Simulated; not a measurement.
## One crystal, many levels of theory: PdS2 (layers cut from the bulk crystal)

Wanted: a ladder of band gaps for PdS2 (layers cut from the bulk crystal), from density functionals to G0W0.

Calculated with an electronic-structure code; density functionals, hybrids and G0W0, plane waves, PAW.

Report form: the programs' logs are mostly left out.

## 1. The structure

The cell holds 6 atoms: 4 S and 2 Pd. Cell: a = 5.359 Å, b = 5.474 Å, c = 25.800 Å, α = 90.0°, β = 90.0°, γ = 90.0°. It derives from PdS2. Vacuum lies along c.

The structure was relaxed with PBEsol-D3(BJ). The runs that relaxed it are not among those shown. The default PAW set here is soft_2. Its files were made with PBE. The Coulomb interaction is cut off across the vacuum.

## 2. PBEsol on the 4×4×1 mesh

Levels along a band path and on the mesh show where this functional puts the band edges.

This step: DFT, PBEsol, plane waves, PAW.

File input.yaml:

```yaml
crystal:
  lattice:
    - [5.3589725891, 0.0, 0.0]
    - [0.0, 5.4735729387, 0.0]
    - [0.0, 0.0, 25.8]
  atoms:
    - { symbol: S, position: [0.396071187, 0.8882803099, 0.4748556201] }
    - { symbol: S, position: [0.103928813, 0.3882803099, 0.4748556201] }
    - { symbol: Pd, position: [0.5, 0.5, 0.5] }
    - { symbol: Pd, position: [0.0, 0.0, 0.5] }
    - { symbol: S, position: [0.603928813, 0.1117196901, 0.5251443799] }
    - { symbol: S, position: [0.896071187, 0.6117196901, 0.5251443799] }
  periodic: [true, true, false]
kpoints:
  mp_grid: { grid: [4, 4, 1] }
  band_path:
    path: [[0, 0, 0], [0.5, 0, 0], [0.5, 0.5, 0], [0, 0.5, 0], [0, 0, 0]]
    npoints: 10
hamiltonian:
  xc: pbesol
scf:
  occupations: { method: fermi_dirac, width: 0.02 }
  n_extra_bands: 6
output:
  eigenvalues: true
  forces: true
  stress: true
  write_density: true
  write_potential: true
  elf: true
  volumetric_format: npy
```

On the command line:

```bash
dft run input.yaml --threads 4 --pin off --max-ram 17510MiB --backend cpu --events-out ev --progress --plain --runs-dir out
```

Run time: 15 s. Hardware: 4 threads of Arm Neoverse V1, shared host; peak memory 1.2 GiB.

This step gave:

| Quantity | Value |
| --- | --- |
| filled bands | 30 |
| gap | 1.388 eV |
| valence top at | k = (0.300, 0.000, 0.000) |
| conduction bottom at | S |
| least direct gap | 1.704 eV |
| cell height | 25.8 Å |
| thickness between outer atoms | 1.297 Å |
| ionisation potential (top face) | 5.583 eV |
| electron affinity (top face) | 4.196 eV |

Over mesh and path the gap is 1.388 eV, from k = (0.300, 0.000, 0.000) to k = (0.500, 0.500, 0.000). The least direct gap found is 1.704 eV, at k = (0.400, 0.000, 0.000). On the 4×4×1 mesh alone the same run gives 1.394 eV, so that mesh misses an edge of PBEsol: 1.394 − 1.388 = +0.006 eV.

## 3. PBEsol+SOC on the 4×4×1 mesh

This run has two-component orbitals with spin-orbit coupling.

This step: DFT, PBEsol with spin-orbit coupling, plane waves, PAW.

input.yaml, the sections that differ from step 2:

```yaml
kpoints:
  mp_grid: { grid: [4, 4, 1] }
  band_path:
    path:
      - [0.0, 0.0, 0.0]
      - [0.5, 0.0, 0.0]
      - [0.5, 0.5, 0.0]
      - [0.0, 0.5, 0.0]
      - [0.3, 0.0, 0.0]
      - [0.4, 0.0, 0.0]
    npoints: 1
scf:
  occupations: { method: fixed }
  n_extra_bands: 12
magnetization:
  noncollinear: true
  spin_orbit: true
output:
  eigenvalues: true
  forces: true
  stress: true
# crystal, hamiltonian: as in step 2
```

The job ended after 70 s (4 threads; peak memory 3.1 GiB; 4.6 min of CPU time).

Numbers from this step:

* gap: 1.369 eV
* valence top at: k = (0.300, 0.000, 0.000)
* conduction bottom at: S
* least direct gap: 1.701 eV
* cell height: 25.8 Å
* thickness between outer atoms: 1.297 Å
* ionisation potential (top face): 5.580 eV
* electron affinity (top face): 4.211 eV

Over mesh and listed points the gap is 1.369 eV, from k = (0.300, 0.000, 0.000) to k = (0.500, 0.500, 0.000). The least direct gap found is 1.701 eV, at k = (0.400, 0.000, 0.000). On the 4×4×1 mesh alone the same run gives 1.370 eV, so that mesh misses an edge of PBEsol+SOC: 1.370 − 1.369 = +0.001 eV. PBEsol+SOC against PBEsol: 1.369 − 1.388 = −0.019 eV, with the same mesh, set of files (read in its fully relativistic form for the spin-orbit run) and cutoff, and both edges at the same k points. The spin-orbit run sees mesh and listed points alone, so its gap is an upper bound: the coupling can move an edge off these points, and the change over the zone, its sign included where it is small, is not known.

## 4. HSE06 on the 2×2×1 mesh

HSE06 mixes in a quarter of exact exchange at short range.

This step: DFT, HSE06, plane waves, PAW.

input.yaml: that of step 3 with these lines changed.

```diff
@@ -14,3 +14,3 @@
 kpoints:
-  mp_grid: { grid: [4, 4, 1] }
+  mp_grid: { grid: [2, 2, 1] }
   band_path:
@@ -25,12 +25,11 @@
 hamiltonian:
-  xc: pbesol
+  xc: hse06
 scf:
   occupations: { method: fixed }
-  n_extra_bands: 12
-magnetization:
-  noncollinear: true
-  spin_orbit: true
+  n_extra_bands: 6
 output:
   eigenvalues: true
-  forces: true
-  stress: true
+  write_density: true
+  write_potential: true
+  elf: true
+  volumetric_format: npy
```

It took 1.9 min on 4 threads; peak memory 1.6 GiB.

This step gave:

```
gap                             : 2.433 eV
valence top at                  : k = (0.300, 0.000, 0.000)
conduction bottom at            : S
least direct gap                : 2.746 eV
ionisation potential (top face) : 6.267 eV
electron affinity (top face)    : 3.834 eV
exact-exchange fraction         : 0.25
```

Over mesh and listed points the gap is 2.433 eV, from k = (0.300, 0.000, 0.000) to k = (0.500, 0.500, 0.000). The least direct gap found is 2.746 eV, at k = (0.400, 0.000, 0.000). On the 2×2×1 mesh alone the same run gives 2.500 eV, so that mesh misses an edge of HSE06: 2.500 − 2.433 = +0.067 eV. HSE06 against PBEsol: 2.433 − 1.388 = +1.045 eV. The runs also differ in mesh (4×4×1 and 2×2×1), so how much of this comes from the functional alone is not known. The program's warnings for this run: xc potential rough in thin density.

## 5. G0W0@PBEsol, 2×2×1 mesh, 607 empty bands, screening to 50 eV

G0W0 replaces the xc potential by a self-energy built once from the orbitals of the start. Levels are corrected in the window of bands that the input names, at points of the mesh.

This step: G0W0 on PBEsol, plane waves, PAW.

input.yaml: that of step 4 with these lines changed.

```diff
@@ -15,21 +15,12 @@
   mp_grid: { grid: [2, 2, 1] }
-  band_path:
-    path:
-      - [0.0, 0.0, 0.0]
-      - [0.5, 0.0, 0.0]
-      - [0.5, 0.5, 0.0]
-      - [0.0, 0.5, 0.0]
-      - [0.3, 0.0, 0.0]
-      - [0.4, 0.0, 0.0]
-    npoints: 1
 hamiltonian:
-  xc: hse06
+  xc: pbesol
 scf:
   occupations: { method: fixed }
-  n_extra_bands: 6
-output:
-  eigenvalues: true
-  write_density: true
-  write_potential: true
-  elf: true
-  volumetric_format: npy
+  convergence: { dr2_threshold: 1.0e-10 }
+gw:
+  n_empty_bands: 607
+  ecut_chi: 50.0
+  qp_bands: [v2, c2]
+  qp_kpoints: band_edges
+  screening: { model: contour_deformation }
```

It took 3.1 min on 4 threads; peak memory 6.1 GiB.

Numbers from this step:

```
bands summed                                    : 637
plane waves in the screening matrix             : 597
G0W0 gap over the corrected points              : 2.610 eV
k of the valence top                            : 0, 0, 0
k of the conduction bottom                      : -0.5, -0.5, 0
starting gap on the mesh                        : 1.362 eV
Z at the valence top                            : 0.6876
Z at the conduction bottom                      : 0.6969
least direct G0W0 gap over the corrected points : 2.965 eV
```

Over all 4 irreducible mesh points the G0W0 gap is 2.610 eV, from k = Γ to k = (-0.500, -0.500, 0.000). The PBEsol gap of this run on the mesh is 1.362 eV. The two states that bound the G0W0 gap lie that far apart at the start, so the correction of the gap is 2.610 − 1.362 = +1.248 eV. The program's warnings for this run: eigensolver not converged.

## 6. Gap and time by level

Each gap is the least one over the points named; times are wall times on shared hosts, not benchmarks. A G0W0 time includes the run's own self-consistent start. Runs with listed points see these and the mesh alone, so an edge that moves elsewhere is missed. Rows marked * are further runs, not shown as steps, whose inputs differ from the G0W0 step on the same start in the columns given; solver thresholds can differ too. Rows marked ? have an edge level that the program doubts. Symmetry makes (0.500, 0.500, 0.000) and (-0.500, -0.500, 0.000) one point.

| level | mesh | files, cutoff | bands summed, screening | points | gap (eV) | valence top | conduction bottom | least direct gap (eV) | time |
| --- | --- | --- | --- | --- | --- | --- | --- | --- | --- |
| PBEsol | 4×4×1 | soft_2 PAW, 420 eV | - | mesh and path | 1.388 | (0.300, 0.000, 0.000) | (0.500, 0.500, 0.000) | 1.704 | 15 s |
| PBEsol+SOC | 4×4×1 | soft_2 PAW, 420 eV | - | mesh and listed points | 1.369 | (0.300, 0.000, 0.000) | (0.500, 0.500, 0.000) | 1.701 | 70 s |
| HSE06 | 2×2×1 | soft_2 PAW, 420 eV | - | mesh and listed points | 2.433 | (0.300, 0.000, 0.000) | (0.500, 0.500, 0.000) | 2.746 | 1.9 min |
| G0W0@PBEsol*? | 2×2×1 | soft_2 PAW, 420 eV | 284, 28 eV | all 4 irreducible mesh points | 2.653 | Γ | (-0.500, -0.500, 0.000) | 3.019 | 40 s |
| G0W0@PBEsol | 2×2×1 | soft_2 PAW, 420 eV | 637, 50 eV | all 4 irreducible mesh points | 2.610 | Γ | (-0.500, -0.500, 0.000) | 2.965 | 3.1 min |

## 7. What came out

* PBEsol, over mesh and path: 1.388 eV
* PBEsol+SOC, over mesh and listed points: 1.369 eV
* HSE06, over mesh and listed points: 2.433 eV
* G0W0@PBEsol (637 bands, 2×2×1), over all 4 irreducible mesh points: 2.610 eV
* known limits: finite bands, screening cutoff and k mesh; no spin-orbit coupling in G0W0; no spin polarisation; screening cutoff under 40 eV in some runs; crude mesh

In words: The rows run from 1.369 eV (PBEsol+SOC) to 2.653 eV (G0W0@PBEsol (284 bands, 2×2×1)). They differ in mesh, bands and screening cutoff of G0W0 and the points over which the gap was sought as well as in level, so only pairs that share these are like for like. PBEsol+SOC against PBEsol: 1.369 − 1.388 = −0.019 eV, with the same mesh, set of files (read in its fully relativistic form for the spin-orbit run) and cutoff, and both edges at the same k points. The spin-orbit run sees mesh and listed points alone, so its gap is an upper bound: the coupling can move an edge off these points, and the change over the zone, its sign included where it is small, is not known. G0W0@PBEsol (637 bands, 2×2×1) moves the gap of its own start on the mesh by 2.610 − 1.362 = +1.248 eV, between the same two levels. Over mesh and path, PBEsol puts the valence top at k = (0.300, 0.000, 0.000), which is no corrected point. The start's gap on the mesh of the G0W0 run, 1.362 eV, is no wider than the 1.388 eV found there (the runs differ in mesh (4×4×1 and 2×2×1)), so it is not shown that this mesh misses an edge. Levels at other points were not corrected, so a lower G0W0 gap elsewhere in the zone is not ruled out. What spin-orbit coupling does to the G0W0 levels was not computed, so no sum with the G0W0 gap is formed. For G0W0@PBEsol: from 284 bands and 28 eV to 637 bands and 50 eV the gap moves by 2.610 − 2.653 = −0.043 eV; bands and screening cutoff rise together, so their parts are not told apart. Two runs can't test a law of convergence, so the limit is not known. For G0W0@PBEsol (637 bands, 2×2×1): the program's warnings for this run: eigensolver not converged. The G0W0 runs are scalar-relativistic. The runs have no spin polarisation, and the cell holds Pd; whether a magnetic state lies lower is not shown here. Where d states form a band edge, one-shot GW is known to depend on its start; the orbital character of the edges was not analysed here. No pair of G0W0 runs that differ in the mesh alone is shown (2×2×1 is a supercell whose nearest images lie 11 Å apart), so the error from the mesh is not known here. G0W0 is shown with one set of atomic data (soft_2 PAW), so the error from the files is not known here. A screening cutoff under 40 eV is crude: G0W0@PBEsol with 284 bands at 28 eV. The 2×2×1 mesh is crude for this cell: the images of its supercell lie only 11 Å apart.

[Paths, hosts, dates, memory and timing lines, banners, echoed tables and standing remarks are left out of the program output.]

[Logs are printed without paths, hosts, clocks, repeated set-up lines and the standing remarks that a program may print on its own settings, such as how far it seeks lower states.]

[Runs of the session that timed out or met a known fault of the program may be left out.]

[Cells called generated may have been cut or substituted from an entry of the Crystallography Open Database or the Materials Project.]

[Hosts, paths, dates, database ids (printed as entryN), source tags and the programs' standing remarks are cut or masked in the printed files.]
